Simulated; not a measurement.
# BaTiO3: what the settings do to the optical spectrum

Aim: to see which settings the spectrum of BaTiO3 depends on, and what each costs.

Main program and level: unnamed code; DFT, PBE, plane-wave PAW, default files, scalar-relativistic, independent-particle optical response without local fields.

Report form: the programs' logs are mostly left out.

In doubt: masses and optical values from hybrid runs of this build are listed as unsure, which bears on optical spectra.

**1. The structure**

The structure is tetragonal, space group P4/mmm (No. 123). Conventional cell: a = 4.000 Å, b = 4.000 Å, c = 4.018 Å, α = 90.00°, β = 90.00°, γ = 90.00°. Nearest to Ba lie 12 O at 2.83 Å. Nearest to Ti lie 6 O at 2.00 to 2.01 Å. Nearest to O lie 2 Ti at 2.00 Å and 4 Ba at 2.83 Å. O has 2 Ti at 2.01 Å and 4 Ba at 2.83 Å nearest. Farther neighbours and most contacts between anions are not listed.

**2. Spectrum**

With the density converged, the vertical transitions are summed over the zone.

input.yaml reads:

```yaml
crystal:
  lattice:
    - [3.9998, 0.0, 0.0]
    - [0.0, 3.9998, 0.0]
    - [0.0, 0.0, 4.018]
  atoms:
    - { symbol: Ba, position: [0.0, 0.0, 0.0] }
    - { symbol: Ti, position: [0.5, 0.5, 0.5] }
    - { symbol: O, position: [0.0, 0.5, 0.5] }
    - { symbol: O, position: [0.5, 0.0, 0.5] }
    - { symbol: O, position: [0.5, 0.5, 0.0] }
kpoints:
  mp_grid: { grid: [6, 6, 6] }
scf:
  occupations: { method: fixed }
hamiltonian:
  xc: pbe
  pseudopotentials: { kind: paw }
output:
  optics:
    e_range: [0, 20]
    de: 0.05
    sigma: 0.1
    nscf_kmesh: { grid: [6, 6, 6] }
    bands: { spectra_wanted_up_to: 20 }
```

Started as:

```console
$ dft run input.yaml --threads 4 --pin off --max-ram 8192MiB --backend cpu --events-out ev --progress --plain --runs-dir out
```

The job ended after 18 s (4 threads of Intel Xeon Platinum 8488C (Sapphire Rapids), shared host; peak memory 1.3 GiB; 68 s of CPU time).

Read-outs, printed or worked out from the files:

* electronic dielectric constant ε∞, mean over x, y and z (by symmetry where fewer were run): 6.836
* absorption onset, first axis (α over 10⁴ cm⁻¹, or the direct gap if that lies higher): 1.935 eV
* main peak of Im epsilon, first axis: 4.060 eV
* centre of weight of the strongest loss peak in the window: 13.36 eV
* photocurrent from vertical transitions in a film 500 nm thick on a perfect mirror (two passes), AM1.5G, no front reflection, all carriers collected: 15.87 mA/cm²
* least direct gap on the mesh: 1.908 eV
* bands summed: 56
* spectra valid up to: 26.96 eV
* program's estimate of the k-sum error in Im epsilon: 0.12 %
* electrons in the f-sum: 26.49

The Im ε by photon energy; read off at these points:

| photon energy (eV) | E ∥ x or y | E ∥ z |
| --- | --- | --- |
| 1.50 | 0 | 0 |
| 2.00 | 0.570 | 0.599 |
| 2.50 | 2.54 | 2.52 |
| 3.00 | 4.10 | 4.16 |
| 3.50 | 6.44 | 6.39 |
| 4.00 | 9.69 | 9.38 |
| 4.25 | 9.85 | 9.81 |
| 4.50 | 5.59 | 5.51 |
| 5.00 | 3.55 | 3.59 |
| 5.50 | 2.76 | 2.80 |
| 6.00 | 2.54 | 2.50 |
| 6.50 | 4.11 | 3.98 |
| 7.00 | 4.64 | 4.63 |
| 7.50 | 3.64 | 3.54 |
| 8.00 | 3.85 | 3.78 |
| 8.50 | 5.11 | 4.96 |
| 8.80 | 5.45 | 5.33 |
| 9.00 | 4.80 | 4.81 |
| 9.50 | 4.08 | 4.12 |
| 10.00 | 4.72 | 4.68 |
| 10.50 | 4.46 | 4.43 |
| 11.00 | 3.58 | 3.58 |
| 11.50 | 2.74 | 2.77 |
| 12.00 | 2.68 | 2.66 |
| 12.50 | 1.34 | 1.36 |
| 13.00 | 1.16 | 1.18 |
| 13.50 | 0.991 | 1.02 |
| 14.00 | 0.760 | 0.786 |
| 14.50 | 0.398 | 0.402 |
| 15.00 | 0.471 | 0.408 |
| 15.50 | 1.29 | 1.21 |
| 16.00 | 1.16 | 1.15 |
| 16.50 | 1.32 | 1.29 |
| 17.00 | 2.09 | 2.12 |
| 17.50 | 2.70 | 2.77 |
| 18.00 | 4.10 | 4.25 |
| 18.50 | 4.65 | 4.66 |
| 19.00 | 5.05 | 5.02 |
| 19.50 | 3.06 | 3.01 |
| 20.00 | 2.21 | 2.24 |

The most distinct maxima of the Im ε (E ∥ x or y) lie at 4.05, 8.80 and 19.05 eV, the highest at 4.05 eV. 

**3. Base functional on a coarse mesh, 5×5×5**

A hybrid is affordable only on a coarse mesh and without interpolation, so the base functional is run as a yardstick in that way too.

input.yaml, the sections that differ from step 2:

```yaml
kpoints:
  mp_grid: { grid: [4, 4, 4] }
scf:
  occupations: { method: fixed }
  n_extra_bands: 18
output:
  optics:
    e_range: [0, 12]
    de: 0.05
    sigma: 0.2
    nscf_kmesh: { grid: [5, 5, 5] }
    kdotp_interpolation: "off"
    bands: scf
# crystal, hamiltonian: as in step 2
```

Run time: 2 s. Hardware: 4 threads; peak memory 0.47 GiB.

Numbers from this step:

| Quantity | Value |
| --- | --- |
| electronic dielectric constant ε∞, mean over x, y and z (by symmetry where fewer were run) | 6.631 |
| centre of weight of the strongest loss peak in the window | 5.775 eV |
| least direct gap on the mesh | 1.891 eV |
| bands summed | 38 |
| spectra valid up to | 11.13 eV |
| electrons in the f-sum | 18.40 |

The sum runs over mesh points 0.31 Å⁻¹ apart with no interpolation, so peaks are partly noise of the mesh, and static values can be far off.

The runs together, line E ∥ x or y. Im ε, E ∥ x or y against photon energy; read off at these points:

| photon energy (eV) | base run | base functional on a coarse mesh, 5×5×5 |
| --- | --- | --- |
| 1.00 | 0 | 0 |
| 1.50 | 0 | 0.0174 |
| 2.00 | 0.570 | 1.83 |
| 2.50 | 2.54 | 3.21 |
| 3.00 | 4.10 | 2.21 |
| 3.50 | 6.44 | 8.51 |
| 4.00 | 9.69 | 8.98 |
| 4.20 | 9.69 | 10.6 |
| 4.50 | 5.59 | 6.23 |
| 5.00 | 3.55 | 4.45 |
| 5.50 | 2.76 | 5.34 |
| 6.00 | 2.54 | 1.16 |
| 6.50 | 4.11 | 3.51 |
| 7.00 | 4.64 | 2.48 |
| 7.50 | 3.64 | 4.62 |
| 8.00 | 3.85 | 2.13 |
| 8.50 | 5.11 | 7.29 |
| 8.80 | 5.45 | 6.15 |
| 9.00 | 4.80 | 4.57 |
| 9.50 | 4.08 | 4.69 |
| 10.00 | 4.72 | 5.03 |
| 10.50 | 4.46 | 3.27 |
| 11.00 | 3.58 | 4.31 |
| 11.50 | 2.74 | - |
| 12.00 | 2.68 | - |
| 12.50 | 1.34 | - |
| 13.00 | 1.16 | - |
| 13.50 | 0.991 | - |
| 14.00 | 0.760 | - |
| 14.50 | 0.398 | - |
| 15.00 | 0.471 | - |
| 15.50 | 1.29 | - |
| 16.00 | 1.16 | - |
| 16.50 | 1.32 | - |
| 17.00 | 2.09 | - |
| 17.50 | 2.70 | - |
| 18.00 | 4.10 | - |
| 18.50 | 4.65 | - |
| 19.00 | 5.05 | - |
| 19.50 | 3.06 | - |
| 20.00 | 2.21 | - |

ε∞ goes from 6.84 to 6.63 and the least direct gap goes from 1.91 to 1.89 eV, in 11 % of the base run's time. The lines are 0.2 eV wide here and 0.1 eV there, which moves peaks by itself. This run lacks the estimate for the higher bands; the summed bands alone gave 6.76 in the other.

**4. Hybrid HSE06**

A hybrid functional mixes in exact exchange, which opens the gap towards quasiparticle values at a higher cost.

This step: DFT, HSE06, plane-wave PAW, default files, scalar-relativistic, independent-particle optical response without local fields.

input.yaml: that of step 3 with these lines changed.

```diff
@@ -17,3 +17,3 @@
 hamiltonian:
-  xc: pbe
+  xc: hse06
   pseudopotentials: { kind: paw }
@@ -25,3 +25,2 @@
     nscf_kmesh: { grid: [5, 5, 5] }
-    kdotp_interpolation: "off"
     bands: scf
```

Elapsed: 4.9 min, on 4 threads; peak memory 1.7 GiB; 19 min of CPU time.

This step gave:

```
electronic dielectric constant ε∞, mean over x, y and z (by symmetry where fewer were run) : 4.674
centre of weight of the strongest loss peak in the window                                  : 7.263 eV
least direct gap on the mesh                                                               : 3.272 eV
spectra valid up to                                                                        : 11.92 eV
electrons in the f-sum                                                                     : 20.88
```

The sum runs over mesh points 0.31 Å⁻¹ apart with no interpolation, so peaks are partly noise of the mesh and static values carry its error.

The Im ε, E ∥ x or y has structure finer than the step of the table below, so its rows give means over 0.25 eV, whole bins alone (the curve runs from 0 to 11.1 eV). Peaks (eV: height): yardstick 4.200: 10.6, 5.050: 4.59, 5.500: 5.34, 6.300: 5.64, 7.300: 5.67, 8.550: 7.37, 10.000: 5.03; hybrid HSE06 5.150: 7.81, 5.850: 8.64, 6.500: 4.25, 7.000: 4.85, 7.900: 4.83, 8.950: 5.15, 10.350: 7.20.

The runs together, line E ∥ x or y. Im ε, E ∥ x or y against photon energy; means over each step:

| photon energy (eV) | yardstick | hybrid HSE06 |
| --- | --- | --- |
| 1.25 | 2.0e-4 | 0 |
| 1.50 | 0.0386 | 0 |
| 1.75 | 0.587 | 0 |
| 2.00 | 1.87 | 0 |
| 2.25 | 2.70 | 0 |
| 2.50 | 2.99 | 0 |
| 2.75 | 2.05 | 0.00195 |
| 3.00 | 2.30 | 0.101 |
| 3.25 | 4.30 | 0.565 |
| 3.50 | 8.30 | 1.26 |
| 3.75 | 9.54 | 1.30 |
| 4.00 | 9.19 | 1.77 |
| 4.25 | 10.1 | 1.26 |
| 4.50 | 6.34 | 1.67 |
| 4.75 | 3.35 | 2.98 |
| 5.00 | 4.19 | 5.90 |
| 5.25 | 3.58 | 7.49 |
| 5.50 | 4.82 | 6.70 |
| 5.75 | 2.27 | 7.86 |
| 6.00 | 1.45 | 6.88 |
| 6.25 | 4.77 | 3.45 |
| 6.50 | 3.66 | 3.94 |
| 6.75 | 2.06 | 3.15 |
| 7.00 | 2.70 | 4.35 |
| 7.25 | 5.23 | 1.55 |
| 7.50 | 4.61 | 0.736 |
| 7.75 | 2.55 | 2.92 |
| 8.00 | 2.30 | 4.09 |
| 8.25 | 4.80 | 2.08 |
| 8.50 | 7.08 | 1.73 |
| 8.75 | 6.49 | 3.49 |
| 9.00 | 4.62 | 4.89 |
| 9.25 | 3.98 | 3.33 |
| 9.50 | 4.51 | 1.63 |
| 9.75 | 3.83 | 1.97 |
| 10.00 | 4.81 | 4.48 |
| 10.25 | 4.40 | 6.63 |
| 10.50 | 3.32 | 6.39 |
| 10.75 | 3.09 | 4.06 |

Against “base functional on a coarse mesh, 5×5×5”: ε∞ goes from 6.63 to 4.67, the least direct gap goes from 1.89 to 3.27 eV and the centre of weight of the strongest loss peak goes from 5.77 to 7.26 eV, at 143 times that run's time.

**5. Functional LDA**

The cell stays as it is, so only the potential changes with the functional.

This step: DFT, LDA, plane-wave PAW, default files, scalar-relativistic, independent-particle optical response without local fields.

input.yaml: that of step 4 with these lines changed.

```diff
@@ -12,8 +12,7 @@
 kpoints:
-  mp_grid: { grid: [4, 4, 4] }
+  mp_grid: { grid: [6, 6, 6] }
 scf:
   occupations: { method: fixed }
-  n_extra_bands: 18
 hamiltonian:
-  xc: hse06
+  xc: lda
   pseudopotentials: { kind: paw }
@@ -21,6 +20,6 @@
   optics:
-    e_range: [0, 12]
+    e_range: [0, 20]
     de: 0.05
-    sigma: 0.2
-    nscf_kmesh: { grid: [5, 5, 5] }
-    bands: scf
+    sigma: 0.1
+    nscf_kmesh: { grid: [6, 6, 6] }
+    bands: { spectra_wanted_up_to: 20 }
```

Wall time 18 s (4 threads); peak memory 1.3 GiB; 70 s of CPU time.

Numbers from this step:

| Quantity | Value |
| --- | --- |
| electronic dielectric constant ε∞, mean over x, y and z (by symmetry where fewer were run) | 7.040 |
| absorption onset, first axis (α over 10⁴ cm⁻¹, or the direct gap if that lies higher) | 1.848 eV |
| main peak of Im epsilon, first axis | 4.013 eV |
| centre of weight of the strongest loss peak in the window | 13.37 eV |
| photocurrent from vertical transitions in a film 500 nm thick on a perfect mirror (two passes), AM1.5G, no front reflection, all carriers collected | 18.10 mA/cm² |
| least direct gap on the mesh | 1.820 eV |
| bands summed | 56 |
| spectra valid up to | 26.74 eV |
| electrons in the f-sum | 26.52 |

The runs together, line E ∥ x or y. Im ε, E ∥ x or y against photon energy; read off at these points:

| photon energy (eV) | base run | functional LDA |
| --- | --- | --- |
| 1.50 | 0 | 0 |
| 2.00 | 0.570 | 0.947 |
| 2.50 | 2.54 | 3.21 |
| 3.00 | 4.10 | 4.56 |
| 3.50 | 6.44 | 6.67 |
| 4.00 | 9.69 | 9.86 |
| 4.50 | 5.59 | 5.14 |
| 5.00 | 3.55 | 3.54 |
| 5.50 | 2.76 | 2.75 |
| 6.00 | 2.54 | 2.60 |
| 6.50 | 4.11 | 4.13 |
| 7.00 | 4.64 | 4.80 |
| 7.50 | 3.64 | 4.08 |
| 8.00 | 3.85 | 4.17 |
| 8.50 | 5.11 | 5.13 |
| 8.80 | 5.45 | 5.66 |
| 9.00 | 4.80 | 4.76 |
| 9.50 | 4.08 | 4.13 |
| 10.00 | 4.72 | 4.83 |
| 10.50 | 4.46 | 4.47 |
| 11.00 | 3.58 | 3.60 |
| 11.50 | 2.74 | 2.95 |
| 12.00 | 2.68 | 2.69 |
| 12.50 | 1.34 | 1.38 |
| 13.00 | 1.16 | 1.19 |
| 13.50 | 0.991 | 1.04 |
| 14.00 | 0.760 | 0.827 |
| 14.50 | 0.398 | 0.391 |
| 15.00 | 0.471 | 0.907 |
| 15.50 | 1.29 | 1.53 |
| 16.00 | 1.16 | 1.23 |
| 16.50 | 1.32 | 1.48 |
| 17.00 | 2.09 | 2.18 |
| 17.50 | 2.70 | 3.06 |
| 18.00 | 4.10 | 4.22 |
| 18.50 | 4.65 | 4.14 |
| 19.00 | 5.05 | 4.94 |
| 19.50 | 3.06 | 2.62 |
| 20.00 | 2.21 | 1.81 |

ε∞ goes from 6.84 to 7.04, the least direct gap goes from 1.91 to 1.82 eV, the onset goes from 1.93 to 1.85 eV and the main peak goes from 4.06 to 4.01 eV, at about the same cost.

**6. Functional r2SCAN**

The geometry of step 2 again, with the functional and the cutoff changed.

One rung up from the GGA: a meta-GGA.

This step: DFT, r2SCAN, plane-wave PAW, default files, scalar-relativistic, independent-particle optical response without local fields.

input.yaml: that of step 5 with these lines changed.

```diff
@@ -16,3 +16,3 @@
 hamiltonian:
-  xc: lda
+  xc: r2scan
   pseudopotentials: { kind: paw }
```

Total energies of two functionals don't compare. The cutoff isn't typed and follows the default for these files.

The job ended after 24 s (4 threads; peak memory 1.4 GiB; 91 s of CPU time).

This step gave:

- electronic dielectric constant ε∞, mean over x, y and z (by symmetry where fewer were run): 6.056
- absorption onset, first axis (α over 10⁴ cm⁻¹, or the direct gap if that lies higher): 2.286 eV
- main peak of Im epsilon, first axis: 4.585 eV
- centre of weight of the strongest loss peak in the window: 13.96 eV
- photocurrent from vertical transitions in a film 500 nm thick on a perfect mirror (two passes), AM1.5G, no front reflection, all carriers collected: 9.004 mA/cm²
- least direct gap on the mesh: 2.263 eV
- spectra valid up to: 28.37 eV
- program's estimate of the k-sum error in Im epsilon: 0.14 %
- electrons in the f-sum: 27.60

The runs together, line E ∥ x or y. Im ε, E ∥ x or y against photon energy; read off at these points:

| photon energy (eV) | base run | functional r2SCAN |
| --- | --- | --- |
| 1.50 | 0 | 0 |
| 2.00 | 0.570 | 1.3e-5 |
| 2.50 | 2.54 | 0.914 |
| 3.00 | 4.10 | 2.90 |
| 3.50 | 6.44 | 4.25 |
| 4.00 | 9.69 | 6.28 |
| 4.50 | 5.59 | 9.14 |
| 4.60 | 5.05 | 9.30 |
| 5.00 | 3.55 | 4.67 |
| 5.50 | 2.76 | 2.84 |
| 6.00 | 2.54 | 2.47 |
| 6.50 | 4.11 | 2.28 |
| 7.00 | 4.64 | 3.90 |
| 7.50 | 3.64 | 3.86 |
| 8.00 | 3.85 | 2.94 |
| 8.50 | 5.11 | 3.05 |
| 8.80 | 5.45 | 3.80 |
| 9.00 | 4.80 | 4.34 |
| 9.50 | 4.08 | 4.53 |
| 10.00 | 4.72 | 3.86 |
| 10.50 | 4.46 | 4.62 |
| 11.00 | 3.58 | 3.86 |
| 11.50 | 2.74 | 2.87 |
| 12.00 | 2.68 | 2.71 |
| 12.50 | 1.34 | 2.89 |
| 13.00 | 1.16 | 1.69 |
| 13.50 | 0.991 | 1.15 |
| 14.00 | 0.760 | 0.909 |
| 14.50 | 0.398 | 0.708 |
| 15.00 | 0.471 | 0.643 |
| 15.50 | 1.29 | 0.400 |
| 16.00 | 1.16 | 0.579 |
| 16.50 | 1.32 | 1.11 |
| 17.00 | 2.09 | 1.39 |
| 17.50 | 2.70 | 1.51 |
| 18.00 | 4.10 | 1.89 |
| 18.50 | 4.65 | 2.43 |
| 19.00 | 5.05 | 4.17 |
| 19.25 | 4.26 | 4.88 |
| 19.50 | 3.06 | 4.67 |
| 20.00 | 2.21 | 4.57 |

ε∞ goes from 6.84 to 6.06, the least direct gap goes from 1.91 to 2.26 eV, the onset goes from 1.93 to 2.29 eV and the main peak goes from 4.06 to 4.58 eV, at 1.3 times the base run's time.

**7. Static response with local fields, r2SCAN**

A static field by perturbation theory: the induced potential is included, and the Born charges come with it.

This step: DFT, r2SCAN, plane-wave PAW, default files, scalar-relativistic, static field response by perturbation theory with local fields.

input.yaml: that of step 6 with these lines changed.

```diff
@@ -18,8 +18,2 @@
   pseudopotentials: { kind: paw }
-output:
-  optics:
-    e_range: [0, 20]
-    de: 0.05
-    sigma: 0.1
-    nscf_kmesh: { grid: [6, 6, 6] }
-    bands: { spectra_wanted_up_to: 20 }
+dielectric: {}
```

Wall time 39 s (4 threads); peak memory 1.4 GiB.

ε∞ with local fields:

```
6.06 0.00 0.00
0.00 6.06 0.00
0.00 0.00 6.05
```

Diagonal elements. Born, by row:

| atom | Z*xx (e) | Z*yy (e) | Z*zz (e) |
| --- | --- | --- | --- |
| Ba1 | 2.734 | 2.734 | 2.73 |
| Ti2 | 7.239 | 7.239 | 7.168 |
| O3 | -5.746 | -2.106 | -2.109 |
| O4 | -2.106 | -5.746 | -2.109 |
| O5 | -2.121 | -2.121 | -5.68 |

The principal values of the ε∞ with local fields are 6.05, 6.06 and 6.06.

**8. Runs side by side**

Missteps, static runs and runs along another axis are left out of this table.

Times are for 4 threads of Intel Xeon Platinum 8488C (Sapphire Rapids), shared host. Results by setting:

| no. | run | electronic dielectric constant ε∞, mean over x, y and z (by symmetry where fewer were run) | least direct gap on the mesh (eV) | time | memory (GiB) |
| --- | --- | --- | --- | --- | --- |
| 1 | spectrum | 6.836 | 1.908 | 18 s | 1.3 |
| 2 | base functional on a coarse mesh, 5×5×5 (k not converged) | 6.631 | 1.891 | 2 s | 0.47 |
| 3 | hybrid HSE06 (k not converged) | 4.674 | 3.272 | 4.9 min | 1.7 |
| 4 | functional LDA | 7.040 | 1.820 | 18 s | 1.3 |
| 5 | functional r2SCAN | 6.056 | 2.263 | 24 s | 1.4 |

**9. Summary of results**

| Quantity | Value |
| --- | --- |
| electronic dielectric constant ε∞, mean over x, y and z (by symmetry where fewer were run) (independent particles) | 6.84 |
| absorption onset, first axis (α over 10⁴ cm⁻¹, or the direct gap if that lies higher) | 1.93 eV |
| main peak of Im epsilon, first axis | 4.06 eV |
| centre of weight of the strongest loss peak in the window, first axis | 13.4 eV |
| photocurrent from vertical transitions in a film 500 nm thick on a perfect mirror (two passes), AM1.5G, no front reflection, all carriers collected | 15.9 mA/cm² |
| electronic dielectric constant ε∞, mean over x, y and z (by symmetry where fewer were run) (static response with local fields, r2SCAN) | 6.06 |

In words: ε∞ moves most in “hybrid HSE06, against base functional on a coarse mesh, 5×5×5” (-30 %), “functional r2SCAN” (-11 %) and “functional LDA” (+3 %). The absorption coefficient passes 10⁴ cm⁻¹ at 1.93 eV, inside the visible range. Across the runs of step 8 the electronic dielectric constant ε∞, mean over x, y and z (by symmetry where fewer were run) runs from 4.67 (hybrid HSE06 (k not converged)) to 7.04 (functional LDA), while the wall time spans a factor of 143. In the base spectrum excitons and phonon-assisted transitions are missing, and so are local fields; PBE gaps are as a rule too small, which pulls the onset down and ε∞ up. In the base run ε includes the program's bounded estimate of what the bands above those summed add. Spin-orbit coupling is left out although heavy atoms are present.

[Logs are printed without paths, hosts, clocks, repeated set-up lines and the standing remarks that a program may print on its own settings, such as how far it seeks lower states.]

[Hosts, paths, dates, database ids (printed as entryN), source tags and the programs' standing remarks are cut or masked in the printed files.]
